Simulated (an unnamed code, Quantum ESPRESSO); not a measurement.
# Li2O (Fm-3m): Raman and infrared activity

Wanted: vibrational spectra of Li2O (Fm-3m) from linear and non-linear response.

Method: DFT LDA, scalar-relativistic, plane waves, PseudoDojo norm-conserving pseudopotentials, in Quantum ESPRESSO 8.0 development, patched.

**Measured values to reproduce.**

For Li2O, antifluorite (reference compound, spectrum in the supplementary information), “Metastable Cation-Disordered Niobium Tungsten Oxides as Li-ion Battery Anode Materials” (2023, arxiv:2306.08735) gives, by Raman spectroscopy: Raman mode (T2g) about 520 cm⁻¹ [reference compound quoted in passing for comparison; spectrum shown only in the …].

Report form: the programs' logs are mostly left out.

### Step 1. The starting structure

Symmetry: Fm-3m, No. 225, cubic system. Conventional cell: a = 4.610 Å, b = 4.610 Å, c = 4.610 Å, α = 90.00°, β = 90.00°, γ = 90.00°. Nearest to Li lie 4 O at 2.00 Å. O has 8 Li at 2.00 Å nearest. Farther neighbours and most contacts between anions are not listed.

### Step 2. A first look

Before anything dear is run, a loose run with smearing shows whether this is a metal and how far the cell is from rest.

Input file probe.in:

```
&control
   calculation = 'scf'
   prefix = 'x'
   outdir = './tmp'
   pseudo_dir = './pseudo'
   tprnfor = .true.
   tstress = .true.
   verbosity = 'high'
/
&system
   ibrav = 0
   nat = 3
   ntyp = 2
   ecutwfc = 84.0
   occupations = 'smearing'
   smearing = 'gaussian'
   degauss = 0.01
/
&electrons
   conv_thr = 1.0d-07
   mixing_beta = 0.7
   electron_maxstep = 100
/
ATOMIC_SPECIES
 Li      6.9400  Li.upf
 O      15.9990  O.upf
CELL_PARAMETERS angstrom
    -2.305000000    0.000000000    2.305000000
     0.000000000    2.305000000    2.305000000
    -2.305000000    2.305000000    0.000000000
ATOMIC_POSITIONS crystal
 Li     0.750000000   0.750000000   0.750000000
 Li     0.250000000   0.250000000   0.250000000
 O      0.000000000   0.000000000   0.000000000
K_POINTS automatic
 6 6 6 0 0 0
```

Launch:

```sh
> OMP_NUM_THREADS=1 mpirun -n 4 pw.x -nk 4 -in probe.in > probe.out
```

This step gave:

```
volume per atom   : 8.164 Å³
pressure          : -6.388 GPa
gap on the k-mesh : 4.840 eV
```

A gap of 4.8 eV opens on this mesh, so the crystal is taken as an insulator; the start stands at -6.4 GPa.

### Step 3. Relaxing the cell and atoms

The harmonic expansion starts where the forces on the atoms vanish, and stress shifts the frequencies, so cell and atoms are relaxed with tight thresholds.

Input file relax.in:

```
&control
   calculation = 'vc-relax'
   prefix = 'x'
   outdir = './tmp'
   pseudo_dir = './pseudo'
   tprnfor = .true.
   tstress = .true.
   forc_conv_thr = 2.0d-05
   etot_conv_thr = 1.0d-07
   nstep = 40
/
&system
   ibrav = 0
   nat = 3
   ntyp = 2
   ecutwfc = 84.0
   occupations = 'fixed'
   nbnd = 8
/
&electrons
   conv_thr = 1.0d-11
   mixing_beta = 0.7
   electron_maxstep = 100
/
&ions
/
&cell
   press_conv_thr = 0.2
/
ATOMIC_SPECIES
 Li      6.9400  Li.upf
 O      15.9990  O.upf
CELL_PARAMETERS angstrom
    -2.305000000    0.000000000    2.305000000
     0.000000000    2.305000000    2.305000000
    -2.305000000    2.305000000    0.000000000
ATOMIC_POSITIONS crystal
 Li     0.750000000   0.750000000   0.750000000
 Li     0.250000000   0.250000000   0.250000000
 O      0.000000000   0.000000000   0.000000000
K_POINTS automatic
 10 10 10 0 0 0
```

Launch:

```sh
> OMP_NUM_THREADS=1 mpirun -n 4 pw.x -nk 4 -in relax.in > relax.out
```

Step by step:

| step | energy less that of the first step (eV) | largest force (eV/Å) | pressure (GPa) | volume (Å³) |
| --- | --- | --- | --- | --- |
| 1 | 0.0000 | 0.0000 | -6.37 | 24.49 |
| 2 | -0.0255 | 0.0000 | -3.96 | 23.71 |
| 3 | -0.0390 | 0.0000 | 0.36 | 22.56 |
| 4 | -0.0391 | 0.0000 | -0.03 | 22.65 |
| 5 | -0.0391 | 0.0000 | 0.00 | 22.64 |
| 6 | -0.0389 | 0.0000 | -0.03 | 22.64 |

| conventional cell, symmetrised | before | after | change |
| --- | --- | --- | --- |
| a (Å) | 4.610 | 4.491 | -2.6 % |
| b (Å) | 4.610 | 4.491 | -2.6 % |
| c (Å) | 4.610 | 4.491 | -2.6 % |
| volume (Å³/atom) | 8.16 | 7.55 | -7.5 % |

The relaxed structure:

```
Li O
1.0
    -2.24550    0.00000    2.24550
     0.00000    2.24550    2.24550
    -2.24550    2.24550    0.00000
Li O
2 1
Direct
  0.75000 0.75000 0.75000
  0.25000 0.25000 0.25000
  0.00000 0.00000 0.00000
```

The last row of the table of steps is pw.x's closing run on a basis chosen anew for the final cell, so its energy can jump.

Read from the output:

```
volume per atom   : 7.548 Å³
pressure          : -0.02500 GPa
gap on the k-mesh : 4.984 eV
```

The volume changes by -7.5 % from the cell with which this run began.

### Step 4. Ground state

Perturbation theory inherits every error of the wavefunctions, so the threshold is set near the limit of the arithmetic. With a gap, occupations are fixed, which also allows the response to an electric field.

Input file scf.in:

```
&control
   calculation = 'scf'
   prefix = 'x'
   outdir = './tmp'
   pseudo_dir = './pseudo'
   tprnfor = .true.
   tstress = .true.
/
&system
   ibrav = 0
   nat = 3
   ntyp = 2
   ecutwfc = 84.0
   occupations = 'fixed'
   nbnd = 8
/
&electrons
   conv_thr = 1.0d-12
   mixing_beta = 0.7
   electron_maxstep = 100
/
ATOMIC_SPECIES
 Li      6.9400  Li.upf
 O      15.9990  O.upf
CELL_PARAMETERS angstrom
    -2.245495711    0.000000000    2.245495711
     0.000000000    2.245495711    2.245495711
    -2.245495711    2.245495711    0.000000000
ATOMIC_POSITIONS crystal
 Li     0.750000000   0.750000000   0.750000000
 Li     0.250000000   0.250000000   0.250000000
 O      0.000000000   0.000000000   0.000000000
K_POINTS automatic
 12 12 12 0 0 0
```

Launch:

```sh
> OMP_NUM_THREADS=1 mpirun -n 4 pw.x -nk 4 -in scf.in > scf.out
```

The cell stands at -0.025 GPa, close enough for phonons.

### Step 5. Zone-centre response

At q = 0 one unit cell holds all displacements; symmetry groups them into irreducible representations that are solved one by one. The response to a field gives ε∞ and the Born charges, which polar modes need. Third-order response adds the Raman tensors.

Input file ph.in:

```
phonons
&inputph
   prefix = 'x'
   outdir = './tmp'
   fildyn = 'g.dyn'
   tr2_ph = 1.0d-18
   epsil = .true.
   lraman = .true.
   elop = .true.
/
0.000000000000 0.000000000000 0.000000000000
```

Launch:

```sh
> OMP_NUM_THREADS=1 mpirun -n 4 ph.x -nk 4 -in ph.in > ph.out
```

This step gave:

* miss of the charge sum rule: 7.00e-5 e
* largest acoustic frequency at the zone centre before the sum rule: 1.2 cm⁻¹
* highest optical zone-centre mode (no LO-TO term): 562.9 cm⁻¹
* lowest optical zone-centre mode: 481.1 cm⁻¹
* mean high-frequency dielectric constant: 2.898
* largest Born charge in size (third of the trace): 1.778 e

Born charge (rows field, columns displacement), before the sum rule (e), principal values of the symmetric part by kind of site:

| atom | atoms with these values | low | middle | high | mean |
| --- | --- | --- | --- | --- | --- |
| Li1 | 2 | 0.89 | 0.89 | 0.89 | 0.89 |
| O3 | 1 | -1.78 | -1.78 | -1.78 | -1.78 |

In full for O3:

```
-1.78  0.00  0.00
 0.00 -1.78  0.00
 0.00  0.00 -1.78
```

High-frequency dielectric tensor:

```
2.90 0.00 0.00
0.00 2.90 0.00
0.00 0.00 2.90
```

The acoustic modes at Γ come out as far as 1.2 cm⁻¹ from zero, where they should vanish, a small numerical error; the Born charges miss their sum rule by 7.0e-5 e, which is good.

### Step 6. Modes with the sum rule

A rigid shift of the crystal must cost nothing, but grids and finite bases break this; the acoustic sum rule is imposed before the matrix is diagonalised again. With Born charges the intensities follow, and the static dielectric tensor.

Input file dynmat.in:

```
&input
   fildyn = 'g.dyn'
   asr = 'simple'
   fileig = 'dynmat.eig'
   lperm = .true.
/
```

Launch:

```sh
> dynmat.x -in dynmat.in > dynmat.out
```

This step gave:

```yaml
mean_static_dielectric_constant: 6.891
```

Unit eigenvectors of the mass-weighted matrix after the sum rule; no LO-TO term. The modes at Γ (shares of kinetic energy by element, %):

| mode | frequency (cm⁻¹) | symmetry | Li % | O % |
| --- | --- | --- | --- | --- |
| 1 | 0.0 | acoustic | 46 | 54 |
| 2 | 0.0 | acoustic | 46 | 54 |
| 3 | 0.0 | acoustic | 46 | 54 |
| 4 | 481.1 | T1u | 54 | 46 |
| 5 | 481.1 | T1u | 54 | 46 |
| 6 | 481.1 | T1u | 54 | 46 |
| 7 | 562.8 | T2g | 100 | 0 |
| 8 | 562.8 | T2g | 100 | 0 |
| 9 | 562.8 | T2g | 100 | 0 |

Displacements in mode 5 (481.1 cm⁻¹), the largest set to 1:
```
Li1 -1.00  0.00  0.00
Li2 -1.00  0.00  0.00
O3   0.87  0.00  0.00
```

Displacements in mode 8 (562.8 cm⁻¹), the largest set to 1:
```
Li1  1.00  0.00 -0.05
Li2 -1.00  0.00  0.05
O3   0.00  0.00  0.00
```

Degenerate modes summed, no LO-TO term. Infrared lines, with heights relative to the strongest:

| position (cm⁻¹) | lines merged | label | IR intensity, relative |
| --- | --- | --- | --- |
| 481 | 3 | T1u | 100 |
| 563 | 3 | T2g | 0.0 |

Degenerate modes summed. Raman lines, with heights relative to the strongest:

| position (cm⁻¹) | lines merged | label | Raman activity, relative |
| --- | --- | --- | --- |
| 481 | 3 | T1u | 0.0 |
| 563 | 3 | T2g | 100 |

Static dielectric tensor (ions relaxed, fixed cell):

```
6.89 0.00 0.00
0.00 6.89 0.00
0.00 0.00 6.89
```

The rule moves no optical mode by more than 0.1 cm⁻¹.

### Step 7. Sum rules set otherwise: a sum rule for molecules or wires on a crystal

This rule also removes rotations, which suits wires and not a crystal; it is tried to see the harm.

Input file dynmat.in:

```
&input
   fildyn = 'g.dyn'
   asr = 'one-dim'
   fileig = 'dynmat.eig'
   lperm = .true.
/
```

Launch:

```sh
> dynmat.x -in dynmat.in > dynmat.out
```

The run ended normally, but on settings that are not sound.

The fault: a sum rule for molecules or wires on a crystal; 1 optical mode is projected out to zero frequency, as if it were a rotation.

For a crystal the rule has to be 'simple' or 'crystal'.

Zone-centre frequencies as printed; negative means imaginary. Modes:

| mode | frequency (cm⁻¹) |
| --- | --- |
| 1 | 0 |
| 2 | 0 |
| 3 | 0 |
| 4 | 0 |
| 5 | 481.1 |
| 6 | 481.1 |
| 7 | 481.1 |
| 8 | 562.9 |
| 9 | 562.9 |

### Step 8. Modes along a direction of q (1 0 0)

A longitudinal polar mode sets up a macroscopic field that stiffens it; the term hangs on the direction from which q goes to zero.

Input file dynmat.in:

```
&input
   fildyn = 'g.dyn'
   asr = 'simple'
   fileig = 'dynmat.eig'
   q(1) = 1.0
   q(2) = 0.0
   q(3) = 0.0
/
```

Launch:

```sh
> dynmat.x -in dynmat.in > dynmat.out
```

This step gave:

```
highest mode moved by the LO-TO term : 741.9 cm⁻¹
```

Zone-centre frequencies as printed; negative means imaginary. Modes:

| mode | frequency (cm⁻¹) |
| --- | --- |
| 1 | 0 |
| 2 | 0 |
| 3 | 0 |
| 4 | 481.1 |
| 5 | 481.1 |
| 6 | 562.9 |
| 7 | 562.9 |
| 8 | 562.9 |
| 9 | 741.9 |

The field moves one mode, from 481 to 742 cm⁻¹; the others stay.

### Step 9. Cross-check with the unnamed code

A second program on the same cell, potentials, cutoff and meshes tests the implementation of the phonon response, not its convergence. Its field response is summed in its own way. Its k mesh is centred on Γ.

This step: DFT LDA, scalar-relativistic, plane waves, PseudoDojo norm-conserving pseudopotentials (unnamed code).

Input file input.yaml:

```yaml
crystal:
  lattice:
    - [-2.245495711, 0.0, 2.245495711]
    - [0.0, 2.245495711, 2.245495711]
    - [-2.245495711, 2.245495711, 0.0]
  atoms:
    - { symbol: Li, position: [0.75, 0.75, 0.75] }
    - { symbol: Li, position: [0.25, 0.25, 0.25] }
    - { symbol: O, position: [0.0, 0.0, 0.0] }
kpoints:
  mp_grid: { grid: [12, 12, 12] }
hamiltonian:
  xc: lda
  pseudopotentials: { kind: nc, accuracy: standard }
scf:
  occupations: { method: fixed }
output:
  eigenvalues: true
basis:
  ecutwfc: 1142.878
phonons:
  method: dfpt
  dielectric: true
  rigid_motions: translations
  raman: true
```

Launch:

```sh
> dft run input.yaml --threads 4 --pin off --max-ram 8192MiB --backend cpu --events-out ev --progress --plain --runs-dir out
```

Elapsed: 2.9 min, on 4 threads; peak memory 1.2 GiB.

This step gave:

- sum-rule residual before enforcement: 2.26e-4 eV/Å²
- miss of the charge sum rule: 4.03e-5 e

Transverse modes. Lines of the infrared spectrum (strongest = 100):

| position (cm⁻¹) | label | IR intensity ((D/Å)²/amu), degenerate modes summed, relative |
| --- | --- | --- |
| 481 | T1u | 100 |
| 563 | T2g | 0.0 |

Activity x (w_L - w)^4 (n + 1)/w, 532 nm, 300 K. Raman lines, with heights relative to the strongest:

| position (cm⁻¹) | label | Stokes intensity, strongest 100 |
| --- | --- | --- |
| 481 | T1u | 0.0 |
| 563 | T2g | 100 |

### Step 10. Side by side: QE PseudoDojo and the unnamed code, PseudoDojo

Numbers from this step:

| Property | Result |
| --- | --- |
| root-mean-square difference | 0.03 cm⁻¹ |
| largest difference | 0.04 cm⁻¹ |

Frequencies side by side, by row:

| q (reciprocal lattice) | mode | QE PseudoDojo (cm⁻¹) | unnamed code, PseudoDojo (cm⁻¹) |
| --- | --- | --- | --- |
| 0 0 0 | 1 | 0 | 0 |
| 0 0 0 | 2 | 0 | 0 |
| 0 0 0 | 3 | 0 | 0 |
| 0 0 0 | 4 | 481.1 | 481.1 |
| 0 0 0 | 5 | 481.1 | 481.1 |
| 0 0 0 | 6 | 481.1 | 481.1 |
| 0 0 0 | 7 | 562.9 | 562.9 |
| 0 0 0 | 8 | 562.9 | 562.9 |
| 0 0 0 | 9 | 562.9 | 562.9 |

The two runs side by side. Further quantities:

| quantity | QE PseudoDojo | unnamed code, PseudoDojo |
| --- | --- | --- |
| mean ε∞ | 2.898 | 2.898 |
| largest Born charge in size (e; the first before, the second after the charge sum rule) | 1.778 | 1.778 |
| summed IR intensity ((D/Å)²/amu) | 29.44 | 29.44 |
| summed Raman activity (Å⁴/amu) | 4.49 | 4.49 |

At the zone centre the largest difference (acoustic modes at Γ apart) is 0.007 % of the highest mode.

### Step 11. Summary of results

```
space group after relaxation                                           : Fm-3m
volume per atom                                                        : 7.55 Å³
gap on the k-mesh                                                      : 4.98 eV
highest optical zone-centre mode (no LO-TO term)                       : 562.9 cm⁻¹
lowest optical zone-centre mode                                        : 481.1 cm⁻¹
highest mode moved by the LO-TO term                                   : 741.9 cm⁻¹
mean high-frequency dielectric constant                                : 2.90
largest Born charge in size (third of the trace)                       : 1.78 e
mean static dielectric constant                                        : 6.89
imaginary optical modes at the zone centre (no q mesh in this session) : none
largest difference from the unnamed code, PseudoDojo                             : 0.04 cm⁻¹
```

The largest Raman activity of Li2O (Fm-3m) lies at 563 cm⁻¹ and the strongest infrared line at 481 cm⁻¹ (transverse modes). At the LDA level the optical modes of Li2O (Fm-3m) at the zone centre (no LO-TO term) run from 481 to 563 cm⁻¹. Along the directions run, the highest mode that the macroscopic field moves lies at 742 cm⁻¹. Lattice motion raises the mean dielectric constant from 2.898 to 6.891. The Born charge of Li is 0.8889 e against a formal charge of +1, somewhat under it. Of the 6 optical modes, 3 are infrared active alone and 3 are Raman active alone; inversion symmetry keeps the two sets apart. QE PseudoDojo and the unnamed code, PseudoDojo agree to 0.04 cm⁻¹ (0.007 % of the highest mode compared) on all solved modes but the acoustic ones at Γ, without the LO-TO term. These are harmonic frequencies at zero temperature: anharmonic shifts and linewidths and thermal expansion are left out. The build is a development version in which the Raman tensors of release 7.5 are mended; dynmat.x leaves out the electro-optic term of LO lines.

Comparison with the measured values:

| quantity | measured | LDA PseudoDojo norm-conserving, Quantum ESPRESSO | LDA PseudoDojo norm-conserving |
| --- | --- | --- | --- |
| Raman mode, T2g (cm⁻¹) | 520 | 563 (+8.2 %) | 563 (+8.3 %) |

Measured values from arxiv:2306.08735 (2023).

How well it matches: The Raman mode is off by +8.2 % at LDA PseudoDojo norm-conserving, Quantum ESPRESSO: a clear miss. The grades are ours: good and fair within 3 and 7 % for the Raman mode. For Raman mode the calculation has a static lattice, without zero-point motion or thermal expansion.

[Host names and launcher messages were left out of these logs when they were recorded.]

[Logs are printed without paths, hosts, clocks, repeated set-up lines and the standing remarks that a program may print on its own settings, such as how far it seeks lower states.]

[Hosts, paths, dates, database ids (printed as entryN), source tags and the programs' standing remarks are cut or masked in the printed files.]
